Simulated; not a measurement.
## Quasi-harmonic thermodynamics of CdO (Monteponite, Fm-3m)

How much does CdO (Monteponite) expand with temperature?

Experimental results on record:
- heat capacity C_P per formula unit 43.7 J/mol/K near room temperature (given in “High-Throughput Prediction of Finite-Temperature Properties using the Quasi-Harmonic Approximation”, 2016, arXiv:1603.06924)

Main program and level: unnamed code; DFT LDA, scalar-relativistic, plane waves, PAW, in the first sound run; inputs show where later runs differ.

### 1. Starting point

Symmetry: Fm-3m, No. 225, cubic system. The conventional cell has a = 4.699 Å, b = 4.699 Å, c = 4.699 Å, α = 90.00°, β = 90.00°, γ = 90.00°. Nearest to Cd lie 6 O at 2.35 Å. O has 6 Cd at 2.35 Å nearest. Farther neighbours and most contacts between anions are not listed.

Coordinates:

```cif
data_structure
_symmetry_space_group_name_H-M 'P 1'
_symmetry_Int_Tables_number 1
_cell_length_a 3.3227
_cell_length_b 3.3227
_cell_length_c 3.3227
_cell_angle_alpha 60.000
_cell_angle_beta 60.000
_cell_angle_gamma 60.000
_cell_volume 25.94
loop_
_atom_site_label
_atom_site_type_symbol
_atom_site_fract_x
_atom_site_fract_y
_atom_site_fract_z
_atom_site_occupancy
Cd1 Cd 0.00000 0.00000 0.00000 1
O2 O 0.50000 0.50000 0.50000 1
```

### 2. Probe on a coarse mesh

A cheap single point shows whether the cell is a metal or an insulator and how far it is from rest; that sets the k-mesh and the occupations of what follows.

File input.yaml:

```yaml
crystal:
  lattice:
    - [0.0, 2.3495, 2.3495]
    - [2.3495, 0.0, 2.3495]
    - [2.3495, 2.3495, 0.0]
  atoms:
    - { symbol: Cd, position: [0.0, 0.0, 0.0] }
    - { symbol: O, position: [0.5, 0.5, 0.5] }
kpoints:
  mp_grid: { grid: [6, 6, 6] }
hamiltonian:
  xc: lda
scf:
  occupations: { method: gaussian, width: 0.1 }
  lower_state_search: "off"
output:
  forces: true
  stress: true
  eigenvalues: true
```

On the command line:

```console
$ dft run input.yaml --threads 8 --pin off --max-ram 16384MiB --backend cpu --events-out ev --progress --plain --runs-dir out
```

Numbers of over 12 decimals in the logs are rounded to 6 here.

The program printed:

```text
Engine: dft, aarch64-unknown-linux-gnu
Pseudopotentials: kind: paw
Pseudopotential: Cd, paw, valence charge 20, recommended cutoff 420 eV (normal), Cd.paw
Pseudopotential: O, paw, valence charge 6, recommended cutoff 420 eV (normal), O.paw
Functional definition: SPW92
  exchange = slater_x
  correlation = pw_c
Crystal: 2 atoms, lattice volume = 25.939 Å³
Basis set: ecut = 420 eV, 531 PW (Γ)
Bands: 17, of which v1, the nominal top of the filled ones, is band 13 counted from 1 (12 counted from 0)
Symmetry: 48 space group operations
Space group: Fm-3m (ITA 225), of the structure as read, at distance tolerance 3.0e-5 Å
k-points: 16 of 216
Non-local potential: Cd, projectors of the file, l = 0: 3, l = 1: 2, l = 2: 2, l = 3: 1
Non-local potential: O, projectors of the file, l = 0: 2, l = 1: 2, l = 2: 1
PAW form: soft (Blöchl's): semilocal exchange-correlation on the pseudo side does not see the compensation charge
PAW frozen core: Cd, regenerated for the run's functional, and the local potential with it (the file was generated under x = pbe(κ = 0.804, μ = 0.219515), c = pbe(β = 0.066725))
PAW frozen core: O, regenerated for the run's functional, and the local potential with it (the file was generated under x = pbe(κ = 0.804, μ = 0.219515), c = pbe(β = 0.066725))
PAW one-centre angular grid: Cd, 590 points (default); XC on 64 Gauss nodes
PAW one-centre angular grid: O, 110 points (default); XC on 64 Gauss nodes
Initial density: superposition of atomic densities (neutral atoms: chi_scale 0, normalization atom), corrected by the library's trained network
Initial wavefunctions: pseudopotential atomic-orbital guess
Functional: x = slater, c = lda
SCF iter   1: F=—  HF=-8672.742663 eV  |F-HF|=—  |Δ(HF+E_count)|=         —  Δρ=1.96e-2  dr2=8.69e-2  ethr=1.77e-3  ⟨swp⟩=4.5  Hψ=1155  notcnv=0
preconditioner: auto → none  [insulator: Δε(μ)=1.317 eV  Ē_g=15.116 eV  σ=0.100 eV  W_gap=0.89  n_scr=14 (ndim 8)  ℏωp=30.9 eV  f_vac=0.000  D(μ)=0.25/eV (n_scr^D=0)  ε∞_Penn≈5.2]
SCF iter   2: F=—  HF=-8672.721201 eV  |F-HF|=—  |Δ(HF+E_count)|=   2.15e-2  Δρ=6.29e-3  dr2=1.08e-2  ethr=3.34e-4  ⟨swp⟩=2.6  Hψ=525  notcnv=0
SCF iter   3: F=—  HF=-8672.718655 eV  |F-HF|=—  |Δ(HF+E_count)|=   2.55e-3  Δρ=1.53e-3  dr2=4.02e-4  ethr=4.16e-5  ⟨swp⟩=2.1  Hψ=315  notcnv=0
SCF iter   4: F=—  HF=-8672.718517 eV  |F-HF|=—  |Δ(HF+E_count)|=   1.38e-4  Δρ=4.01e-4  dr2=1.48e-5  ethr=1.55e-6  ⟨swp⟩=2.9  Hψ=536  notcnv=0
SCF iter   5: F=—  HF=-8672.718495 eV  |F-HF|=—  |Δ(HF+E_count)|=   2.27e-5  Δρ=1.90e-5  dr2=4.19e-8  ethr=5.69e-8  ⟨swp⟩=2.0  Hψ=308  notcnv=0
SCF iter   6: F=-8672.718495 eV  HF=-8672.718495 eV  |F-HF|=9.09e-11  |Δ(HF+E_count)|=   1.43e-8  Δρ=2.96e-6  dr2=1.04e-9  ethr=1.61e-10  ⟨swp⟩=2.0  Hψ=919  notcnv=0
SCF 1 converged in 6 iterations: F = -8672.718495 eV  dr2 = 1.04e-9
  greatest PAW one-centre occupation: 1.000 electrons in one spin orbital (limit 2), on the Cd atom at site 0 (counted from 0), in its partial waves of l = 0
SCF converged after 6 iterations
Free energy (F): -8672.718495 eV
Harris-Foulkes:  -8672.718495 eV  (|F-HF|=9.09e-11)
Internal energy: -8672.717247 eV  (E = F + TS)
E sigma→0 (E₀):  -8672.717871 eV
Entropy (-TS):   -0.001248 eV (-0.624 meV/atom)
Fermi energy:    12.376262 eV
--- Per-component energies (eV) ---
  E_band       = -360.152666
  E_kinetic    = 678.195704
  E_local      = -3038.792381  (includes V_loc(G=0)·N_el)
  E_nonlocal   = 92.966261
  E_hartree    = 1401.015051
  E_xc         = -247.412911
  E_vxc        = -313.832227  (∫ρ·V_xc dr)
  E_paw        = -4095.954811  (= ΣΔE_a)
  E_vpaw       = -580.724431  (= ΣTr[D̂ρ^β])
  E_aug_tail   = 0.002423  (compensation charges beyond the density's cutoff)
  E_ewald      = -3463.600073
  E_core_change = 0.863490  (= ΣΔE_core)
  E_smearing   = -0.001248  (= −TS)
  E_closure    = 0.000000  (closes the sum)
  Σ components = -8672.718495   (vs F -8672.718495, Δ=0.00e0)
--- Forces (eV/Å), atoms counted from 1 ---
  atom   1  Cd    -0.00000000     0.00000000     0.00000000
  atom   2  O      0.00000000     0.00000000     0.00000000
  max |Σ_I F_I| component: 1.43e-29 eV/Å
--- Stress (GPa, compression-positive) ---
       -6.091459       0.000000       0.000000
        0.000000      -6.091459       0.000000
        0.000000       0.000000      -6.091459
  P = ⅓ Tr σ = -6.0915 GPa (-60.915 kbar)
--- Band table (eV; the first three rows and the last of 16) ---
  k-point 0: bands = [... 9 lower, 5.9339, 10.8822, 10.8822, 10.8822, 11.7715, 26.6452, 29.1849, 29.1849]
  k-point 1: bands = [... 9 lower, 5.8465, 9.3392, 11.2559, 11.2559, 13.7241, 24.1370, 27.2153, 27.2153]
  k-point 2: bands = [... 9 lower, 6.0683, 8.5099, 11.9511, 11.9511, 15.7329, 20.7742, 24.8592, 24.8592]
  k-point 15: bands = [... 9 lower, 6.5713, 8.7038, 9.6317, 10.2738, 17.3979, 20.7500, 21.6571, 23.5971]
```

It took 0.31 s on 8 threads of Arm Neoverse V2, shared host; peak memory 0.26 GiB; 0.86 s of CPU time.

Numbers from this step:

| Item | Value |
| --- | --- |
| pressure | -6.091 GPa |
| volume per atom | 12.97 Å³/atom |
| gap on the k-mesh | 0 eV |

The start is under -6.1 GPa at this level and looks like a metal on this mesh.

### 3. Finding the static equilibrium

The vibrations must be taken about the equilibrium of this functional, not about the starting cell, so the structure is relaxed.

Changes to input.yaml since step 2:

```diff
@@ -9,3 +9,3 @@
 kpoints:
-  mp_grid: { grid: [6, 6, 6] }
+  mp_grid: { grid: [16, 16, 16] }
 hamiltonian:
@@ -19 +19,6 @@
   eigenvalues: true
+relax:
+  adjacent_minimum: "off"
+  f_tol: 0.005
+  max_steps: 80
+  cell: { stress_tol: 0.05 }
```

The program printed:

```text
[...]
Crystal: 2 atoms, lattice volume = 25.939 Å³
Basis set: ecut = 420 eV, 531 PW (Γ)
Bands: 17, of which v1, the nominal top of the filled ones, is band 13 counted from 1 (12 counted from 0)
Symmetry: 48 space group operations
[...]
k-points: 145 of 4096
[...]
SCF iter   1: F=—  HF=-8672.740805 eV  |F-HF|=—  |Δ(HF+E_count)|=         —  Δρ=1.96e-2  dr2=8.69e-2  ethr=1.77e-3  ⟨swp⟩=4.6  Hψ=10625  notcnv=0
[...]
SCF iter   6: F=-8672.716865 eV  HF=-8672.716865 eV  |F-HF|=2.06e-9  |Δ(HF+E_count)|=   1.56e-7  Δρ=3.95e-6  dr2=3.15e-9  ethr=1.96e-10  ⟨swp⟩=5.1  Hψ=9756  notcnv=0
SCF 1 converged in 6 iterations: F = -8672.716865 eV  dr2 = 3.15e-9
[...]
relax step   1: F+E_penalty+E_count = -8672.71686526 eV  Δ(F+E_penalty+E_count) = +0.000e0 eV  max|allowed force component| = 1.328e-29 eV/Å  Δτ_max = 0.0000 Å  P = -6.127 GPa  Ω = 25.939 Å³  (6 SCF iters, dr2 threshold 1.00e-7 eV, accepted)
Crystal: 2 atoms, lattice volume = 24.642 Å³
[...]
iter 1 solved again at ethr=1.31e-5 eV; its pass at ethr=3.10e-3 eV (dr2=3.39e-3 eV) is discarded
[...]
SCF iter   6: F=-8672.741099 eV  HF=-8672.741099 eV  |F-HF|=3.46e-11  |Δ(HF+E_count)|=   2.20e-9  Δρ=5.49e-7  dr2=5.67e-11  ethr=2.97e-11  ⟨swp⟩=1.2  Hψ=7318  notcnv=0
SCF 2 converged in 6 iterations: F = -8672.741099 eV  dr2 = 5.67e-11
relax step   2: F+E_penalty+E_count = -8672.74109921 eV  Δ(F+E_penalty+E_count) = -2.423e-2 eV  max|allowed force component| = 6.360e-30 eV/Å  Δτ_max = 0.0000 Å  P = +1.864 GPa  Ω = 24.642 Å³  energy of the carried Pulay correction = +5.453e-3 eV  (6 SCF iters, dr2 threshold 2.00e-7 eV, accepted)
Crystal: 2 atoms, lattice volume = 24.933 Å³
[...]
SCF iter   6: F=-8672.741406 eV  HF=-8672.741406 eV  |F-HF|=1.82e-12  |Δ(HF+E_count)|=  8.37e-11  Δρ=1.33e-7  dr2=2.14e-12  ethr=1.00e-12  ⟨swp⟩=1.0  Hψ=6669  notcnv=0
SCF 3 converged in 6 iterations: F = -8672.741406 eV  dr2 = 2.14e-12
relax step   3: F+E_penalty+E_count = -8672.74140636 eV  Δ(F+E_penalty+E_count) = -3.072e-4 eV  max|allowed force component| = 3.629e-29 eV/Å  Δτ_max = 0.0000 Å  P = -0.131 GPa  Ω = 24.933 Å³  energy of the carried Pulay correction = +4.206e-3 eV  (6 SCF iters, dr2 threshold 2.00e-7 eV, accepted)
[...]
relax step   4: F+E_penalty+E_count = -8672.74149648 eV  Δ(F+E_penalty+E_count) = -9.012e-5 eV  max|allowed force component| = 8.020e-30 eV/Å  Δτ_max = 0.0000 Å  P = -0.002 GPa  Ω = 24.914 Å³  energy of the carried Pulay correction = +4.288e-3 eV  (6 SCF iters, dr2 threshold 4.27e-8 eV, accepted)
[...]
relax step   5: F+E_penalty+E_count = -8672.73787270 eV  Δ(F+E_penalty+E_count) = +3.624e-3 eV  max|allowed force component| = 7.626e-30 eV/Å  Δτ_max = 0.0000 Å  P = -0.214 GPa  Ω = 24.914 Å³  stress off target by 2.14e-1 GPa  SCF on the basis re-selected at this cell (its energy is not comparable with the rows above)  (6 SCF iters)
[...]
relax step   6: F+E_penalty+E_count = -8672.73803160 eV  Δ(F+E_penalty+E_count) = -1.589e-4 eV  max|allowed force component| = 7.954e-30 eV/Å  Δτ_max = 0.0000 Å  P = -0.001 GPa  Ω = 24.882 Å³  energy of the carried Pulay correction = +1.374e-4 eV  (6 SCF iters, dr2 threshold 1.14e-7 eV, accepted)
[...]
SCF iter   7: F=-8672.737922 eV  HF=-8672.737922 eV  |F-HF|=1.82e-12  |Δ(HF+E_count)|=  1.82e-12  Δρ=7.30e-10  dr2=8.76e-17  ethr=1.00e-12  ⟨swp⟩=2.0  Hψ=6653  notcnv=0
SCF 7 converged in 7 iterations: F = -8672.737922 eV  dr2 = 8.76e-17
relax step   7: F+E_penalty+E_count = -8672.73792209 eV  Δ(F+E_penalty+E_count) = +1.095e-4 eV  max|allowed force component| = 5.785e-30 eV/Å  Δτ_max = 0.0000 Å  P = -0.005 GPa  Ω = 24.882 Å³  stress off target by 5.43e-3 GPa  SCF on the basis re-selected at this cell (its energy is not comparable with the rows above)  (7 SCF iters)
[...]
SCF converged after 7 iterations
Free energy (F): -8672.737922 eV
[...]
Internal energy: -8672.737422 eV  (E = F + TS)
E sigma→0 (E₀):  -8672.737672 eV
Entropy (-TS):   -0.000500 eV (-0.250 meV/atom)
Fermi energy:    13.236757 eV
[...]
--- Stress (GPa, compression-positive) ---
       -0.005434      -0.000000      -0.000000
       -0.000000      -0.005434      -0.000000
       -0.000000      -0.000000      -0.005434
  P = ⅓ Tr σ = -0.0054 GPa (-0.054 kbar)
--- Band table (eV; the first three rows and the last of 145) ---
  k-point 0: bands = [... 9 lower, 6.7328, 11.5769, 11.5769, 11.5769, 12.7224, 27.5138, 30.3367, 30.3367]
  k-point 1: bands = [... 9 lower, 6.6958, 11.1270, 11.6444, 11.6444, 13.2308, 27.1516, 29.7401, 29.9623]
  k-point 2: bands = [... 9 lower, 6.6297, 10.4534, 11.8311, 11.8311, 14.0820, 26.0771, 29.0976, 29.0976]
  k-point 144: bands = [... 9 lower, 7.4514, 9.9100, 9.9100, 11.1389, 19.1964, 22.0547, 22.0547, 23.9806]
--- Relaxed structure (5 steps of the walk, 5 accepted, 2 SCFs on fresh bases) ---
  F+E_penalty+E_count = -8672.73792209 eV   max|allowed force component| = 5.785e-30 eV/Å   (the final SCF, on the basis selected at the relaxed cell)
  cell:  # Å, volume = 24.8818 Å³
    - [0, 2.317130, 2.317130]
    - [2.317130, 0, 2.317130]
    - [2.317130, 2.317130, 0]
  atoms:
    - { symbol: Cd, position: [0, 0, 0] }
    - { symbol: O, position: [0.5, 0.5, 0.5] }
```

Elapsed: 4 s, on 8 threads; peak memory 0.37 GiB.

Relaxation path:

```
step  energy less that of the first step (eV)  largest force component (eV/Å)  pressure (GPa)  volume (Å³)
   1                                   0.0000                          0.0000           -6.13        25.94
   2                                  -0.0242                          0.0000            1.86        24.64
   3                                  -0.0245                          0.0000           -0.13        24.93
   4                                  -0.0246                          0.0000            0.00        24.91
  5*                                  -0.0210                          0.0000           -0.21        24.91
   6                                  -0.0212                          0.0000            0.00        24.88
  7*                                  -0.0211                          0.0000           -0.01        24.88
```

Relaxation steps marked * repeat the geometry before them on a plane-wave basis chosen anew for their cell, so energy and pressure can jump there.

Forces are held to the 48 operations that the run works with; a distortion that breaks them can't arise in this run.

```
conventional cell, symmetrised  before  after  change
                         a (Å)   4.699  4.634  -1.4 %
                         b (Å)   4.699  4.634  -1.4 %
                         c (Å)   4.699  4.634  -1.4 %
              volume (Å³/atom)   12.97  12.44  -4.1 %
```

Final coordinates:

```
Cd O
1.0
     0.00000    2.31713    2.31713
     2.31713    0.00000    2.31713
     2.31713    2.31713    0.00000
Cd O
1 1
Direct
  0.00000 0.00000 0.00000
  0.50000 0.50000 0.50000
```

This step gave:

* pressure: -0.005434 GPa
* volume per atom: 12.44 Å³/atom

The relaxation ends with a pressure of -0.01 GPa.

### 4. Tight relaxation

The relaxation is repeated with tighter thresholds on force and stress, since phonons are sensitive to what is left; a change of mesh or smearing in the input moves the cell too.

input.yaml, the sections that differ from step 3:

```yaml
crystal:
  lattice:
    - [0.0, 2.3171301763, 2.3171301763]
    - [2.3171301763, 0.0, 2.3171301763]
    - [2.3171301763, 2.3171301763, 0.0]
  atoms:
    - { symbol: Cd, position: [0.0, 0.0, 0.0] }
    - { symbol: O, position: [0.5, 0.5, 0.5] }
scf:
  occupations: { method: methfessel_paxton, width: 0.2 }
  lower_state_search: "off"
relax:
  adjacent_minimum: "off"
  f_tol: 0.001
  max_steps: 60
  cell: { stress_tol: 0.01 }
# kpoints, hamiltonian, output: as in step 3
```

The program printed:

```text
[...]
Crystal: 2 atoms, lattice volume = 24.882 Å³
Basis set: ecut = 420 eV, 531 PW (Γ)
Bands: 17, of which v1, the nominal top of the filled ones, is band 13 counted from 1 (12 counted from 0)
Symmetry: 48 space group operations
[...]
k-points: 145 of 4096
[...]
k-point 144: bands = [... 9 lower, 7.4566, 9.9142, 9.9142, 11.1437, 19.2030, 22.0607, 22.0607, 23.9873]
--- Relaxed structure (2 steps of the walk, 2 accepted, 1 SCFs on fresh bases) ---
[...]
cell:  # Å, volume = 24.8759 Å³
    - [0, 2.316948, 2.316948]
    - [2.316948, 0, 2.316948]
    - [2.316948, 2.316948, 0]
  atoms:
    - { symbol: Cd, position: [0, 0, 0] }
    - { symbol: O, position: [0.5, 0.5, 0.5] }
[key lines of the parts left out:]
SCF converged after 5 iterations
Free energy (F): -8672.736569 eV
Fermi energy:    13.200732 eV
P = ⅓ Tr σ = 0.0053 GPa (0.053 kbar)
```

Wall time 1.7 s (8 threads); peak memory 0.36 GiB.

Little changed from the start: no atom moved by 0.005 Å and no cell edge by 0.1 %.

Numbers from this step:

```yaml
pressure: 0.005257 GPa
```

The residual pressure is 0.0053 GPa, small enough for phonons.

[end of part 1 of 5]

[Logs are printed without paths, hosts, clocks, repeated set-up lines and the standing remarks that a program may print on its own settings, such as how far it seeks lower states.]

[Hosts, paths, dates, database ids (printed as entryN), source tags and the programs' standing remarks are cut or masked in the printed files.]

[A step with changed settings may run another functional than the one named; its input shows which.]

[Pressures of single members of a volume series are the stress at the run's cutoff; with an incomplete basis they can lie off −dE/dV of the same runs, and they are not shown converged.]
